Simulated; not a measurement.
Computed results, one entry a study.

## Polarisability and absorbance of two-dimensional VO2 (model structure)

The cell holds 3 atoms: 1 V and 2 O. Cell: a = 2.741 Å, b = 2.741 Å, c = 17.270 Å, α = 90.0°, β = 90.0°, γ = 120.0°. All S replaced by O in a single layer of VS2. Vacuum lies along c.

```xyz
3
Lattice="2.7411 0.0000 0.0000 -1.3706 2.3739 0.0000 0.0000 0.0000 17.2700" Properties=species:S:1:pos:R:3
V     0.0000    0.0000    8.6350
O     0.0000    1.5826    9.7688
O     0.0000    1.5826    7.5012
```

| Item | Value |
| --- | --- |
| method | DFT, PBE, plane-wave PAW, default files, scalar-relativistic, independent-particle optical response without local fields (and 2 further levels or steps) |
| program | unnamed code |
| settings of one run | response mesh 27×27×1, line width 0.05 eV, carrier damping 0.05 eV, cutoff 420 eV, Fermi-Dirac occupations, smearing width 0.05 eV, geometry relaxed, collinear spin, starting moments 2 0 0 μB |
| cost | 3 runs, 34 s in all on 4 threads of AMD EPYC 9R45, shared host (the runs of this entry) |
| notes | The run is spin-polarised, with a total moment of 0.67 μB a cell (absolute 0.72). Values taken over the cell’s volume include its vacuum. The program’s warnings: optics band completion and optics on partly filled bands. The Fermi-Dirac width of 0.05 eV acts as an electron temperature of 580 K in the carriers’ term. The carriers’ damping of 0.05 eV is typed, not computed; it shapes the response at the lowest energies. The magnetic state comes from one start and need not be the lowest. |
| gap on the path | 0 eV |
| strongest absorbance peak | 5.82 eV |
| peak absorbance | 17.8 % |

At this level (PBE, independent particles) the VO2 sheet is metallic or nearly so and absorbs 8.4 % of green light at normal incidence. In the base run the highest peak of the absorbance, the carriers’ rise at the lowest energies apart, is 17.8 % of normally incident light, at 5.82 eV (E ∥ x, up to 20 eV).

[Logs are printed without paths, hosts, clocks, repeated set-up lines and the standing remarks that a program may print on its own settings, such as how far it seeks lower states.]

[Hosts, paths, dates, database ids (printed as entryN), source tags and the programs' standing remarks are cut or masked in the printed files.]
